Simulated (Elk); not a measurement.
# CrCl3: which magnetic order is lowest, part 2 of 3

A self-consistent run ends on one state, which hangs on the start. Several orders of CrCl3 are started in Elk and their energies compared.

Elk 11.2.3 (patched build); PBE; all-electron APW+lo, Dirac cores, scalar-relativistic bands.

So far, largest spin moment in the muffin-tin sphere (μB): step 2 (order 1, typed as ferro ++) 2.80.

## (3) Start 2: antiferro +-

Another pattern of signs weighs the neighbour shells otherwise.

The input, elk.in:

```
tasks
  0

xctype
  20

reducebf
  0.6

epsengy
  1e-05

maxscl
  100

rgkmax
  7.0

nempty
  12

swidth
  0.003

lmaxi
  3

spinpol
  .true.

sppath
  './'

avec
  5.66550291477 3.27097963298 11.26604901093
  -5.66550291477 3.27097963298 11.26604901093
  0.00000000000 -6.54195926596 11.26604901093

atoms
  2
  'Cr.in'
  2
  0.3334694100 0.3334694100 0.3334694100   0.000000 0.000000 -0.225000
  0.6665305900 0.6665305900 0.6665305900   0.000000 0.000000 0.225000
  'Cl.in'
  6
  0.7189922000 0.0743753200 0.4306540800   0.000000 0.000000 0.000000
  0.9256246800 0.5693459200 0.2810078000   0.000000 0.000000 0.000000
  0.0743753200 0.4306540800 0.7189922000   0.000000 0.000000 0.000000
  0.5693459200 0.2810078000 0.9256246800   0.000000 0.000000 0.000000
  0.2810078000 0.9256246800 0.5693459200   0.000000 0.000000 0.000000
  0.4306540800 0.7189922000 0.0743753200   0.000000 0.000000 0.000000

ngridk
  4 4 4
```

Started as:

```sh
> OMP_NUM_THREADS=2 elk
```

Numbers of over 12 decimals in the logs are rounded to 6 here.

Log:

```text
┌─────────────────────────┐
│ Elk code version 11.2.3 │
└─────────────────────────┘

All units are atomic (Hartree, Bohr, etc.)

┌─────────────────────────────────────────────────┐
│ Ground-state run starting from atomic densities │
└─────────────────────────────────────────────────┘

Lattice vectors :
   5.665502915       3.270979633       11.26604901
  -5.665502915       3.270979633       11.26604901
   0.000000000      -6.541959266       11.26604901

Species : 1 (Cr)
 parameters loaded from : Cr.in
 name : chromium
 nuclear charge    :   -24.00000000
 electronic charge :    24.00000000
 atomic mass :    94783.09202
 muffin-tin radius :    2.291611510
 number of radial points in muffin-tin :    993
 inner part over the whole radius :   0.9993740016E-02
 number on inner part of muffin-tin    :    699
 approximate nuclear radius :   0.6987106690E-04
 number of mesh points to nuclear radius :    329
 atomic positions (lattice), magnetic fields (Cartesian) :
  1 :   0.33346941  0.33346941  0.33346941    0.00000000  0.00000000 -0.22500000
  2 :  -0.33346941 -0.33346941 -0.33346941    0.00000000  0.00000000  0.22500000

Species : 2 (Cl)
 parameters loaded from : Cl.in
 name : chlorine
 nuclear charge    :   -17.00000000
 electronic charge :    17.00000000
 atomic mass :    64626.86550
 muffin-tin radius :    2.100643884
 number of radial points in muffin-tin :    793
 inner part over the whole radius :   0.9938128158E-02
 number on inner part of muffin-tin    :    554
 approximate nuclear radius :   0.6305718926E-04
 number of mesh points to nuclear radius :    253
 atomic positions (lattice), magnetic fields (Cartesian) :
  1 :  -0.28100780  0.07437532  0.43065408    0.00000000  0.00000000  0.00000000
  2 :  -0.07437532 -0.43065408  0.28100780    0.00000000  0.00000000  0.00000000
  3 :   0.07437532  0.43065408 -0.28100780    0.00000000  0.00000000  0.00000000
  4 :  -0.43065408  0.28100780 -0.07437532    0.00000000  0.00000000  0.00000000
  5 :   0.28100780 -0.07437532 -0.43065408    0.00000000  0.00000000  0.00000000
  6 :   0.43065408 -0.28100780  0.07437532    0.00000000  0.00000000  0.00000000

Total number of atoms per unit cell :    8
Total muffin-tin volume :    333.7872930
 ratio of muffin-tin to unit cell volume :   0.2664591300

Spin treatment :
 spin-polarised
 global magnetic field (Cartesian) :    0.000000000       0.000000000       0.000000000
 collinear magnetisation in z-direction

Number of Bravais lattice symmetries :   12
Number of crystal symmetries         :    6
Crystal has inversion symmetry
Real symmetric eigensolver will be used

k-point grid :      4     4     4
k-point offset :    0.000000000       0.000000000       0.000000000
k-point set is reduced with full crystal symmetry group
Total number of k-points :       14

Muffin-tin radius times maximum |G+k| :    7.000000000
 using average radius
Maximum |G+k| for APW functions       :    3.258260239
Maximum (1/2)|G+k|²                   :    5.308129892
Maximum |G| for potential and density :    12.00000000
Constant for pseudocharge density :    7
 order of it for each species :   14  14
 order of it for pair densities of each species (exact exchange by exxq0 0: 14) :   11   9
Radial integration step length :    1

G-vector grid sizes :     50    50    50
Number of G-vectors :    36529

Maximum angular momentum used for
 APW functions            :    8
 outer part of muffin-tin :    6
 inner part of muffin-tin :    3

Number of empty states         :     96
Total number of valence states :    264
Total number of core states    :     80

Third-order local-orbitals added for an l without core states : T
Total number of local-orbitals :     76

Exchange-correlation functional :     20     0     0
 Perdew-Burke-Ernzerhof, Phys. Rev. Lett. 77, 3865 (1996)
 gradient requirement :    1
 generalised gradient approximation (GGA)

Smearing type :    3
 Fermi-Dirac
Smearing width :   0.3000000000E-02
Effective electronic temperature (K) :    947.3250744

Mixing type :    3
 Broyden mixing, J. Phys. A: Math. Gen. 17, L317 (1984)

Kohn-Sham potential initialised from atomic data

┌──────────────────────────────┐
│ Self-consistent loop started │
└──────────────────────────────┘

┌─────────────────┐
│ Loop number : 1 │
└─────────────────┘

Energies :
 Fermi                       :     0.79547630071937E-01
 sum of occupied eigenvalues :     -2812.5274234248
 electron kinetic            :      4898.6761499179
 core electron kinetic       :      4595.6201381616
 Coulomb                     :     -9504.5877263615
 Coulomb potential           :     -7381.1418897547
 nuclear-nuclear             :     -633.33498166772
 electron-nuclear            :     -10376.289043140
 Hartree                     :      1505.0362984462
 Madelung                    :     -5814.0167814841
 xc potential                :     -329.86170759384
 xc effective B-field        :    -0.257977
 external B-field            :      0.000000
 exchange                    :     -259.62655796536
 correlation                 :     -6.137100
 electron entropic           :    -0.84571582010313E-04
 total energy                :     -4871.6753187719
 (external B-field energy excluded from total)

Density of states at Fermi energy :    1.055360207
 (states/Hartree/unit cell)

Estimated indirect band gap :   0.4367855319E-01
 from k-point 3 to k-point 13
Estimated direct band gap   :   0.4490405012E-01
 at k-point 10

Charges :
 core                        :    80.00000000
 valence                     :    70.00000000
 interstitial                :    13.48125233
 muffin-tins (core leakage)
  species : 1 (Cr)
   atom 1                    :    21.44867049     ( -0.2207883245E-06)
   atom 2                    :    21.44867049     ( -0.2207883245E-06)
  species : 2 (Cl)
   atom 1                    :    15.60356778     (  0.3180660152E-04)
   atom 2                    :    15.60356778     (  0.3180660152E-04)
   atom 3                    :    15.60356778     (  0.3180660152E-04)
   atom 4                    :    15.60356778     (  0.3180660152E-04)
   atom 5                    :    15.60356778     (  0.3180660152E-04)
   atom 6                    :    15.60356778     (  0.3180660152E-04)
 total in muffin-tins        :    136.5187477
 total calculated charge     :    150.0007970
 total charge                :    150.0000000
 error                       :   0.7970363600E-03

Moments :
 interstitial                :  -0.1410238572E-15
 muffin-tins
  species : 1 (Cr)
   atom 1                    :    2.288921756
   atom 2                    :   -2.288921756
  species : 2 (Cl)
   atom 1                    :   0.1837273392E-03
   atom 2                    :  -0.1837273392E-03
   atom 3                    :   0.1837273392E-03
   atom 4                    :  -0.1837273392E-03
   atom 5                    :  -0.1837273392E-03
   atom 6                    :   0.1837273392E-03
 total in muffin-tins        :    0.000000000
 total moment                :  -0.1410238572E-15

[... earlier loops left out ...]

┌──────────────────┐
│ Loop number : 18 │
└──────────────────┘

Energies :
 Fermi                       :     0.87185694149339E-01
 sum of occupied eigenvalues :     -2801.3948185195
 electron kinetic            :      4909.1913616702
 core electron kinetic       :      4594.1247433518
 Coulomb                     :     -9513.4863429789
 Coulomb potential           :     -7365.1940994723
 nuclear-nuclear             :     -633.33498166772
 electron-nuclear            :     -10409.920287975
 Hartree                     :      1529.7689266633
 Madelung                    :     -5830.8892932428
 xc potential                :     -345.04686749026
 xc effective B-field        :    -0.345212
 external B-field            :      0.000000
 exchange                    :     -260.65466278632
 correlation                 :     -6.150192
 electron entropic           :    -0.11731596766036E-05
 total energy                :     -4871.0998376044
 (external B-field energy excluded from total)

Density of states at Fermi energy :   0.9684777555E-02
 (states/Hartree/unit cell)

Estimated indirect band gap :   0.7036061049E-01
 from k-point 7 to k-point 13
Estimated direct band gap   :   0.7058902664E-01
 at k-point 7

Charges :
 core                        :    80.00000000
 valence                     :    70.00000000
 interstitial                :    12.87850576
 muffin-tins (core leakage)
  species : 1 (Cr)
   atom 1                    :    22.37670631     ( -0.2207924261E-06)
   atom 2                    :    22.37670631     ( -0.2207924261E-06)
  species : 2 (Cl)
   atom 1                    :    15.39468027     (  0.3208591665E-04)
   atom 2                    :    15.39468027     (  0.3208591665E-04)
   atom 3                    :    15.39468027     (  0.3208591665E-04)
   atom 4                    :    15.39468027     (  0.3208591665E-04)
   atom 5                    :    15.39468027     (  0.3208591665E-04)
   atom 6                    :    15.39468027     (  0.3208591665E-04)
 total in muffin-tins        :    137.1214942
 total calculated charge     :    150.0013636
 total charge                :    150.0000000
 error                       :   0.1363640473E-02

Moments :
 interstitial                :   0.1303770976E-15
 muffin-tins
  species : 1 (Cr)
   atom 1                    :    2.738284842
   atom 2                    :   -2.738284842
  species : 2 (Cl)
   atom 1                    :   0.1958781141E-03
   atom 2                    :  -0.1958781141E-03
   atom 3                    :   0.1958781141E-03
   atom 4                    :  -0.1958781141E-03
   atom 5                    :  -0.1958781141E-03
   atom 6                    :   0.1958781141E-03
 total in muffin-tins        :    0.000000000
 total moment                :   0.1303770976E-15

┌──────────────────────────────┐
│ Self-consistent loop stopped │
└──────────────────────────────┘

Wrote STATE.OUT
```

It took 15 min on 2 threads of Arm Neoverse N1, shared host; peak memory 0.41 GiB.

Spin moment in the muffin-tin sphere by atom:

```
atom  spin moment in the muffin-tin sphere (μB)
 Cr1                                       2.74
 Cr2                                      -2.74
 Cl3                                       0.00
 Cl4                                       0.00
 Cl5                                       0.00
 Cl6                                       0.00
 Cl7                                       0.00
 Cl8                                       0.00
```

This step gave:

| Item | Value |
| --- | --- |
| density of states at the Fermi level | 3.56e-4 states/eV/cell |
| moment between the spheres | 0 μB |
| magnetization | 0 μB |
| final state | antiferromagnetic |

It lies 6.86 meV a seeded atom over the first start, and its largest moment is 2.74 μB against 2.80 μB.

## (4) Order 3, typed as no spin polarisation

A run without seeds gives the energy of the state without moments.

elk.in: that of step 3 with these lines changed.

```diff
@@ -5,5 +5,2 @@
   20
-
-reducebf
-  0.6
 
@@ -27,5 +24,2 @@
 
-spinpol
-  .true.
-
 sppath
@@ -42,4 +36,4 @@
   2
-  0.3334694100 0.3334694100 0.3334694100   0.000000 0.000000 -0.225000
-  0.6665305900 0.6665305900 0.6665305900   0.000000 0.000000 0.225000
+  0.3334694100 0.3334694100 0.3334694100   0.000000 0.000000 0.000000
+  0.6665305900 0.6665305900 0.6665305900   0.000000 0.000000 0.000000
   'Cl.in'
```

Started as:

```sh
> OMP_NUM_THREADS=2 elk
```

Log:

```text
┌─────────────────────────┐
│ Elk code version 11.2.3 │
└─────────────────────────┘

All units are atomic (Hartree, Bohr, etc.)

┌─────────────────────────────────────────────────┐
│ Ground-state run starting from atomic densities │
└─────────────────────────────────────────────────┘

Lattice vectors :
   5.665502915       3.270979633       11.26604901
  -5.665502915       3.270979633       11.26604901
   0.000000000      -6.541959266       11.26604901

Species : 1 (Cr)
 muffin-tin radius :    2.291611510
[...]
atom 2                    :    15.37762945     (  0.3198924392E-04)
   atom 3                    :    15.37762945     (  0.3198924392E-04)
   atom 4                    :    15.37762945     (  0.3198924392E-04)
   atom 5                    :    15.37762945     (  0.3198924392E-04)
   atom 6                    :    15.37762945     (  0.3198924392E-04)
 total in muffin-tins        :    137.0538292
 total calculated charge     :    150.0010877
 total charge                :    150.0000000
 error                       :   0.1087673637E-02

┌──────────────────────────────┐
│ Self-consistent loop stopped │
└──────────────────────────────┘

Wrote STATE.OUT

[key lines of the parts left out:]
total energy                :     -4870.9875187132
```

Run time: 2.2 min. Hardware: 2 threads; peak memory 0.22 GiB; 4.2 min of CPU time.

This step gave:

- density of states at the Fermi level: 16.79 states/eV/cell
- final state: non-magnetic (no spin polarisation)

It lies 1535 meV a seeded atom over the first start.

## (5) An attempt with other settings

A slip in the input shows what the program catches and what it lets pass.

The input, elk.in:

```
tasks
  0

xctype
  20

reducebf
  0.6

epsengy
  1e-05

maxscl
  75

rgkmax
  2.5

nempty
  12

swidth
  0.003

lmaxi
  3

spinpol
  .true.

sppath
  './'

avec
  5.66550291477 3.27097963298 11.26604901093
  -5.66550291477 3.27097963298 11.26604901093
  0.00000000000 -6.54195926596 11.26604901093

atoms
  2
  'Cr.in'
  2
  0.3334694100 0.3334694100 0.3334694100   0.000000 0.000000 -0.225000
  0.6665305900 0.6665305900 0.6665305900   0.000000 0.000000 -0.225000
  'Cl.in'
  6
  0.7189922000 0.0743753200 0.4306540800   0.000000 0.000000 0.000000
  0.9256246800 0.5693459200 0.2810078000   0.000000 0.000000 0.000000
  0.0743753200 0.4306540800 0.7189922000   0.000000 0.000000 0.000000
  0.5693459200 0.2810078000 0.9256246800   0.000000 0.000000 0.000000
  0.2810078000 0.9256246800 0.5693459200   0.000000 0.000000 0.000000
  0.4306540800 0.7189922000 0.0743753200   0.000000 0.000000 0.000000

ngridk
  4 4 4
```

Started as:

```sh
> OMP_NUM_THREADS=2 elk
```

Log:

```text
┌─────────────────────────┐
│ Elk code version 11.2.3 │
└─────────────────────────┘

All units are atomic (Hartree, Bohr, etc.)

┌─────────────────────────────────────────────────┐
│ Ground-state run starting from atomic densities │
└─────────────────────────────────────────────────┘

Lattice vectors :
   5.665502915       3.270979633       11.26604901
  -5.665502915       3.270979633       11.26604901
   0.000000000      -6.541959266       11.26604901

Species : 1 (Cr)
 muffin-tin radius :    2.291611510
 atomic positions (lattice), magnetic fields (Cartesian) :
  1 :   0.33346941  0.33346941  0.33346941    0.00000000  0.00000000 -0.22500000
  2 :  -0.33346941 -0.33346941 -0.33346941    0.00000000  0.00000000 -0.22500000

Species : 2 (Cl)
 muffin-tin radius :    2.100643884
 atomic positions (lattice), magnetic fields (Cartesian) :
  1 :  -0.28100780  0.07437532  0.43065408    0.00000000  0.00000000  0.00000000
  2 :  -0.07437532 -0.43065408  0.28100780    0.00000000  0.00000000  0.00000000
  3 :   0.07437532  0.43065408 -0.28100780    0.00000000  0.00000000  0.00000000
  4 :  -0.43065408  0.28100780 -0.07437532    0.00000000  0.00000000  0.00000000
  5 :   0.28100780 -0.07437532 -0.43065408    0.00000000  0.00000000  0.00000000
  6 :   0.43065408 -0.28100780  0.07437532    0.00000000  0.00000000  0.00000000

Total number of atoms per unit cell :    8
Total muffin-tin volume :    333.7872930
 ratio of muffin-tin to unit cell volume :   0.2664591300

Spin treatment :
 spin-polarised
 global magnetic field (Cartesian) :    0.000000000       0.000000000       0.000000000
 collinear magnetisation in z-direction

Number of Bravais lattice symmetries :   12
Number of crystal symmetries         :    6
Crystal has inversion symmetry
Real symmetric eigensolver will be used

k-point grid :      4     4     4
k-point offset :    0.000000000       0.000000000       0.000000000
k-point set is reduced with full crystal symmetry group
Total number of k-points :       14

Muffin-tin radius times maximum |G+k| :    2.500000000
 using average radius
Maximum |G+k| for APW functions       :    1.163664371
Maximum (1/2)|G+k|²                   :   0.6770573842
Maximum |G| for potential and density :    12.00000000
Constant for pseudocharge density :    7
 order of it for each species :   14  14
 order of it for pair densities of each species (exact exchange by exxq0 0: 14) :    2   2
Radial integration step length :    1

G-vector grid sizes :     50    50    50
Number of G-vectors :    36529

Maximum angular momentum used for
 APW functions            :    8
 outer part of muffin-tin :    6

Number of empty states         :     96
Total number of valence states :    232
Total number of core states    :     80

Third-order local-orbitals added for an l without core states : T
Total number of local-orbitals :     76
The smallest basis has 106 of 116 states: zero vectors of 1e4 hartree behind them

Exchange-correlation functional :     20     0     0
 Perdew-Burke-Ernzerhof, Phys. Rev. Lett. 77, 3865 (1996)
 gradient requirement :    1
 generalised gradient approximation (GGA)

Smearing type :    3
 Fermi-Dirac
Smearing width :   0.3000000000E-02
Effective electronic temperature (K) :    947.3250744

Mixing type :    3
 Broyden mixing, J. Phys. A: Math. Gen. 17, L317 (1984)

Kohn-Sham potential initialised from atomic data

┌──────────────────────────────┐
│ Self-consistent loop started │
└──────────────────────────────┘

[... earlier loops left out ...]

┌──────────────────┐
│ Loop number : 10 │
└──────────────────┘

[key lines of the parts left out:]
total energy                :     -4862.8456251942
```

Wall time 5 min (2 threads); peak memory 0.33 GiB.

The run was cut off at its time limit.

The fault put into the input: a cutoff far too low.

So small a basis of waves describes the states badly; the cutoff must rise until moments and differences stand still.

## (6) Ranking

These are free energies at a smearing of 0.0816 eV, so its entropy term is in the differences. They are divided by the number of seeded atoms, so that cells of unlike size compare.

Orders:

```
               start        final state  typed order kept  energy over the lowest (meV a seeded atom)  largest sphere moment (μB)  net moment (μB a primitive cell)  DOS at the Fermi level (states/eV a primitive cell)  mesh matched  CPU time (s)
            ferro ++      ferromagnetic               yes                                           0                       2.796                                 6                                              4.95e-4           yes          1842
        antiferro +-  antiferromagnetic               yes                                       6.864                       2.738                                 0                                              3.56e-4           yes          1731
no spin polarisation       non-magnetic                 -                                        1535                           0                                 0                                                16.79           yes         253.6
```

[end of part 2 of 3]

[Logs and program files are shortened in this print: banners, set-up blocks, solver, clock and traceback lines can be left out without a mark of their own.]

[Logs are printed without paths, hosts, clocks, repeated set-up lines and the standing remarks that a program may print on its own settings, such as how far it seeks lower states.]

[Hosts, paths, dates, database ids (printed as entryN), source tags and the programs' standing remarks are cut or masked in the printed files.]

[Where a cell is said to come from a database of computed structures, the database is the Materials Project.]
